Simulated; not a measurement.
# V_Zn-H2 in ZnO (P6_3mc), charge 0, part 2 of 2

One charge state (0) of a complex in ZnO (P6_3mc), run in a cell of 72 host atoms with 1 Zn taken out and 2 H put in.

Plane-wave PAW DFT, r2SCAN; relaxation and single points of a defect supercell.

So far. Step 2 (Relaxation, r2SCAN): Neighbours of the added atoms: H72: O42 0.98, H73 1.94, O39 2.39 Å; H73: O11 0.98, H72 1.94, O39 2.39 Å.

## (3) Levels and charges at this geometry

Level of this step: plane-wave PAW DFT, r2SCAN; single point of a neutral defect supercell on the structure relaxed with r2SCAN; PAW set soft_1.

Defect states can disperse in a cell of this size, so the energy is taken again at a 2×2×2 shifted mesh, on the relaxed structure. This run also reports how far each state near the gap is spread.

The sampling is now a 2×2×2 shifted mesh.

q0.point/input.yaml reads:

```yaml
crystal:
  checkpoint: "../q0.relax.run"
  host: checkpoint
basis:
  ecutwfc: 500
  xc_grid: 2
hamiltonian:
  xc: r2scan
  pseudopotentials: { kind: paw, paw: { folder: soft_1 } }
kpoints:
  mp_grid: { grid: [2, 2, 2], shift: [0.5, 0.5, 0.5] }
scf:
  occupations: { method: fermi_dirac, width: 0.01 }
  max_iter: 100
output:
  forces: true
  eigenvalues: true
  charged_corrections:
    epsilon: [5.3, 5.3, 5.34]
    static_epsilon: [10.07, 10.07, 10.93]
    defect_position: [0.444444, 0.555556, 0.500209]
  eigenstates: { localisation: true }
  populations: true
  band_densities: [{ bands: [v1, v1] }, { bands: [c1, c1] }]
  write_density: true
  write_potential: true
  volumetric_format: npy
checkpoint:
  read: "../q0.relax.run"
  write: "../q0.point.run"
  compress: false
  write_wavefunctions: false
  write_every: 100000
```

Started as:

```sh
$ dft run input.yaml --threads 4 --pin off --max-ram 15073MiB --backend cpu --events-out ev --progress --plain --runs-dir out
```

Numbers of over 12 decimals in the logs are rounded to 6 here.

Output:

```text
[...]
crystal.checkpoint: the structure is that of <dir>, a `relax` run, at its step 7: its result, under r2scan at a charge of 0 e; 73 atoms read, 0 with a starting moment; crystal.structure_sha256 for this input is
[...]
Crystal: 73 atoms, lattice volume = 850.248 Å³
Basis set: ecut = 500 eV, 21561 PW (Γ), exchange–correlation on 144×144×160 points (8 copies of the dense FFT grid, shifted against one another)
Bands: 392, of which v1, the nominal top of the filled ones, is band 319 counted from 1 (318 counted from 0)
Symmetry: 1 space group operations
[...]
k-points: 4 of 8 (time reversal used)
[...]
Stability of the state it starts from, as read at its close in the unpolarized treatment: not read negative (Ritz values of 1 − χ₀K, real part plus size of imaginary part, from 1.0 to 1.3, by its mixing steps under no symmetry)
[...]
SCF iter   7: F=-136922.767962 eV  HF=-136922.767962 eV  |F-HF|=4.41e-8  |Δ(HF+E_count)|=   1.81e-8  Δρ=3.55e-6  dr2=9.17e-8  dr2_τ=4.70e-9  ethr=1.57e-11  ⟨swp⟩=7.0  Hψ=11782  notcnv=0
SCF 1 converged in 7 iterations: F = -136922.767962 eV  dr2 = 9.17e-8
[...]
SCF converged after 7 iterations
Free energy (F): -136922.767962 eV
[...]
Internal energy: -136922.767962 eV  (E = F + TS)
E sigma→0 (E₀):  -136922.767962 eV
Fermi energy:    7.713276 eV
[...]
--- Forces (eV/Å), atoms counted from 1 ---
  atom   1  Zn    -0.00926488     0.00623809     0.00330863
  atom   2  Zn     0.01022209    -0.00365250     0.00480057
  [... 8 atoms left out ...]
  atom  11  O      0.00974180    -0.00325547     0.00700696
  [... 1 atom left out ...]
  atom  13  Zn    -0.00786110     0.00248992     0.00361077
  [... 16 atoms left out ...]
  atom  30  Zn     0.01004708    -0.00655808     0.00467071
  [... 4 atoms left out ...]
  atom  35  O      0.00113971     0.00054394    -0.00379801
  [... 1 atom left out ...]
  atom  37  Zn    -0.01058310     0.00507694     0.00840369
  [... 1 atom left out ...]
  atom  39  O     -0.00282097     0.00216490    -0.00050356
  [... 2 atoms left out ...]
  atom  42  O      0.00581205    -0.00917504     0.00688832
  [... 18 atoms left out ...]
  atom  61  Zn     0.01119515    -0.00575044     0.00516429
  [... 10 atoms left out ...]
  atom  72  H     -0.00192678     0.00701071    -0.00653542
  atom  73  H     -0.00836487    -0.00157563    -0.00737404
  max |Σ_I F_I| component: 5.96e-3 eV/Å
--- Band table (eV) ---
[...]
[... further k-points left out ...]
--- Löwdin populations: 73 sites ---
  site symbol       q [e]
     0     Zn     10.5177
     1     Zn     10.5186
  [... 8 atoms left out ...]
    10      O      7.0354
  [... 1 atom left out ...]
    12     Zn     10.5193
  [... 16 atoms left out ...]
    29     Zn     10.5219
  [... 4 atoms left out ...]
    34      O      7.2902
  [... 1 atom left out ...]
    36     Zn     10.5211
  [... 1 atom left out ...]
    38      O      7.2861
  [... 2 atoms left out ...]
    41      O      7.0354
  [... 18 atoms left out ...]
    60     Zn     10.5220
  [... 10 atoms left out ...]
    71      H      0.6146
    72      H      0.6146
  spilling = 0.009206 (of n_electrons = 638.000000)
--- Band densities, each state counted as filled ---
  window                                       electrons  max residual (eV)  cut levels
  bands: [v1, v1]                               2.000000            9.0e-10           0
  bands: [c1, c1]                               2.000000             1.4e-4           0
```

Wall time 2.9 min (4 threads of Arm Neoverse V2, shared host); peak memory 7.3 GiB; 12 min of CPU time.

Under r2SCAN at a 2×2×2 shifted mesh the largest force component on this structure is 0.01 eV/Å.

States next to the filling edge at the first k-point, on the run's own zero (eigenstates.tsv). The participation number counts the atoms that a state is spread over, of 73; bands count from 0.

| spin | band | energy (eV) | occupation | participation | largest share on | share |
| --- | --- | --- | --- | --- | --- | --- |
| both | 313 | 6.286 | 2.00 | 49.0 | O39 | 0.06 |
| both | 314 | 6.304 | 2.00 | 51.6 | O35 | 0.05 |
| both | 315 | 6.330 | 2.00 | 45.4 | O35 | 0.06 |
| both | 316 | 6.374 | 2.00 | 36.7 | O35 | 0.10 |
| both | 317 | 6.505 | 2.00 | 36.4 | O39 | 0.09 |
| both | 318 | 6.569 | 2.00 | 23.8 | O35 | 0.13 |
| both | 319 | 9.349 | 0.00 | 71.4 | O50 | 0.02 |
| both | 320 | 10.213 | 0.00 | 58.9 | O43 | 0.02 |
| both | 321 | 10.254 | 0.00 | 59.6 | Zn34 | 0.02 |
| both | 322 | 10.515 | 0.00 | 69.8 | O4 | 0.02 |
| both | 323 | 11.129 | 0.00 | 56.9 | O16 | 0.03 |

Under r2SCAN at the first k-point of a 2×2×2 shifted mesh, the highest filled state is spread over 24 of 73 atoms, and the lowest empty one, 2.78 eV above it, is spread over 71 of 73 atoms.

Valence electrons by atom (Löwdin), nearest atoms first, with the excess over far atoms of the same element, which can also hold differences between inequivalent host sites (the log counts sites from 0):

| atom | distance from the centre (Å) | electrons | excess |
| --- | --- | --- | --- |
| H73 | 1.06 | 0.615 | - |
| H72 | 1.06 | 0.615 | - |
| O39 | 1.94 | 7.286 | -0.030 |
| O35 | 1.95 | 7.290 | -0.026 |
| O11 | 2.00 | 7.035 | -0.281 |
| O42 | 2.00 | 7.035 | -0.281 |
| Zn37 | 3.07 | 10.521 | 0.003 |
| Zn30 | 3.16 | 10.522 | 0.004 |

Smooth density of the highest filled band in the ac plane at fractional y = 0.556, through the centre, with atoms of Zn and O within 0.45 Å of it.

Values in Å⁻³, 13 rows by 16 columns, each cell a mean:
```
0.00 0.01 0.00 0.00 0.00 0.00 0.01 0.02 0.00 0.00 0.00 0.00 0.02 0.00 0.00 0.00
0.00 0.00 0.00 0.00 0.00 0.00 0.00 0.00 0.00 0.00 0.00 0.00 0.00 0.00 0.00 0.00
0.00 0.00 0.00 0.00 0.00 0.00 0.01 0.00 0.00 0.00 0.00 0.00 0.00 0.00 0.00 0.00
0.01 0.03 0.02 0.00 0.00 0.01 0.08 0.07 0.01 0.00 0.00 0.02 0.04 0.02 0.00 0.00
0.00 0.01 0.01 0.00 0.00 0.00 0.03 0.11 0.02 0.00 0.00 0.01 0.02 0.02 0.00 0.00
0.00 0.00 0.00 0.00 0.00 0.00 0.00 0.00 0.00 0.00 0.00 0.00 0.01 0.00 0.00 0.00
0.00 0.01 0.01 0.00 0.00 0.00 0.00 0.00 0.00 0.01 0.00 0.01 0.07 0.01 0.00 0.00
0.00 0.00 0.00 0.00 0.00 0.00 0.00 0.00 0.00 0.01 0.00 0.00 0.00 0.00 0.00 0.00
0.00 0.00 0.00 0.00 0.00 0.00 0.00 0.00 0.00 0.00 0.00 0.00 0.00 0.00 0.00 0.00
0.00 0.00 0.00 0.00 0.00 0.00 0.00 0.00 0.00 0.00 0.00 0.00 0.01 0.00 0.00 0.00
0.00 0.02 0.02 0.00 0.00 0.00 0.01 0.02 0.01 0.00 0.00 0.01 0.04 0.02 0.00 0.00
0.00 0.00 0.00 0.00 0.00 0.00 0.00 0.00 0.00 0.00 0.00 0.00 0.00 0.00 0.00 0.00
0.00 0.02 0.01 0.00 0.00 0.00 0.01 0.02 0.00 0.00 0.00 0.00 0.03 0.01 0.00 0.00
```
Columns run along a (9.7 Å), rows up along c (10.4 Å). Atoms in or near the plane, at fractional coordinates: Zn at (0.11, 0.00), O at (0.11, 0.19), Zn at (0.11, 0.50), O at (0.11, 0.69), Zn at (0.44, 0.99), O at (0.45, 0.19), O at (0.44, 0.69), Zn at (0.77, 0.00), O at (0.78, 0.19), Zn at (0.77, 0.50), O at (0.78, 0.69).

Smooth density of the lowest empty band in the ac plane at fractional y = 0.556, through the centre, with atoms of Zn and O within 0.45 Å of it.

Ten steps, logarithmic in the rise over the least value, from '_' (0.04 × 1e-2 Å⁻³) to '@' (3.36 × 1e-2 Å⁻³), each cell a mean:
```
::----==::--......::::====----......::--====----::....
..--====--::......::--------::........--====--::......
::--======--::....::--====----......::--======--::....
------------------------------------------------------
==--::::::--======--::____..::--====--::::..::--======
::..--==::::--====::..==++::..--====::..--==::..--====
..++%%%%**..::----..++@@@@**::::----..==%%@@##::::----
__++@@@@##::..--::..**@@@@##::::--::..++%%@@##--..--::
..::****==..::--::..--****==..::--::..::++**==..::----
--::....::--------::::::::....::::--::::....::--------
==------======--------::::::::::::------::--======----
--::++**--==--::::--------::::::::::----++**====--::::
::--====----::__..::--------::..::..::::====----::....
..--======--..____..------::::..::....----------......
::--======--::....::::----::::......::--======--::....
------------------------::::--------------------------
==--::..::--==++====--....::--======--::::::::--==++==
--..--==::::==++++--..::--..::--====--..--==::::==++==
..==%%@@##::--====::==%%%%**::::==--::==##@@##::--====
..++%%@@%%::::----..++@@@@##--::----..++%%@@%%--::----
::::++**==..::----..::****==..::----::::++**++..::----
----::..::----==----::......----------::....::----====
====------====----====::::--====----==--::::--====--==
----++**--==--::::----==**--==--::::----++**--==--::::
```
Columns run along a (9.7 Å), rows up along c (10.4 Å). Atoms in or near the plane, at fractional coordinates: Zn at (0.11, 0.00), O at (0.11, 0.19), Zn at (0.11, 0.50), O at (0.11, 0.69), Zn at (0.44, 0.99), O at (0.45, 0.19), O at (0.44, 0.69), Zn at (0.77, 0.00), O at (0.78, 0.19), Zn at (0.77, 0.50), O at (0.78, 0.69).

Electrostatic potential energy in the ac plane at fractional y = 0.556, through the centre, with atoms of Zn and O within 0.45 Å of it. With pseudopotentials it is smooth inside the atoms' cores, unlike the true potential.

Ten even steps from '0' (-49 eV) to '9' (12 eV), each cell a mean:
```
840026999840016999840026999
975568999974468999975468999
999999999999899999999999999
999999999999999999999999999
999999989999999999999999989
998789877998899878998899878
973258888973368878973258888
962248999962248999962148999
986579999985579999986579999
987789999999999999998889999
852148999999999999852258999
720016999999999999720016999
840027999999999999730027999
976579999999999999975479999
999999999999999999999999999
999999999999999999999999999
999999989999999989999999989
998789878998899878998899878
973248888974358988974358888
963148999962148999962148999
996579999985579999986579999
998789999998889999998789999
863248999963258999863248999
830016999830015999730016999
```
Columns run along a (9.7 Å; values clipped at the 3rd and 97th percentile), rows up along c (10.4 Å). Atoms in or near the plane, at fractional coordinates: Zn at (0.11, 0.00), O at (0.11, 0.19), Zn at (0.11, 0.50), O at (0.11, 0.69), Zn at (0.44, 0.99), O at (0.45, 0.19), O at (0.44, 0.69), Zn at (0.77, 0.00), O at (0.78, 0.19), Zn at (0.77, 0.50), O at (0.78, 0.69).

## (4) Summary of results

- charge: 0
- total moment: none, the run has no spin polarisation
- energy gained in the first finished relaxation of this state as set up: 1.68 eV, from the start as set up
- largest displacement from the places given at the start: 0.21 Å
- atoms nearest to the centre: H 1.06, H 1.06, O 1.94, O 1.95, O 2.00, O 2.00 Å
- highest filled state at the first k-point: spread over 24 of 73 atoms
- lowest empty state at the first k-point: 2.78 eV above it, spread over 71 of 73 atoms

**Reading.** At charge 0 the cell relaxes by 1.68 eV from its start (a figure that depends in part on that start) in its first finished relaxation; after the last one (r2SCAN) atoms stand up to 0.21 Å from the places given at the start; at the first k-point the highest filled state is spread over 24 of 73 atoms and the lowest empty one lies 2.78 eV above it. place-levels (r2SCAN) holds charge 0 at 0 μB (lowest) and 2 μB (2.41 eV over the lowest), and puts (+1/0) at 0.00 eV (with band filling) above the valence top, with a gap of 1.23 eV. The energy fell by 1.679 eV from the randomly displaced start; against the sites as typed, H72 ends farthest off, by 0.21 Å, once the mean shift is taken out. Keep in mind: r2SCAN makes the gap too small and tends to spread out bound carriers.

[Logs are printed without paths, hosts, clocks, repeated set-up lines and the standing remarks that a program may print on its own settings, such as how far it seeks lower states.]

[Hosts, paths, dates, database ids (printed as entryN), source tags and the programs' standing remarks are cut or masked in the printed files.]

[A defect's name tells the site on which it was built; relaxed atoms can leave that site.]

[For some hosts the program warned that the k-mesh of the response run may be too coarse for force constants and the static dielectric constant; such warnings are not shown here.]
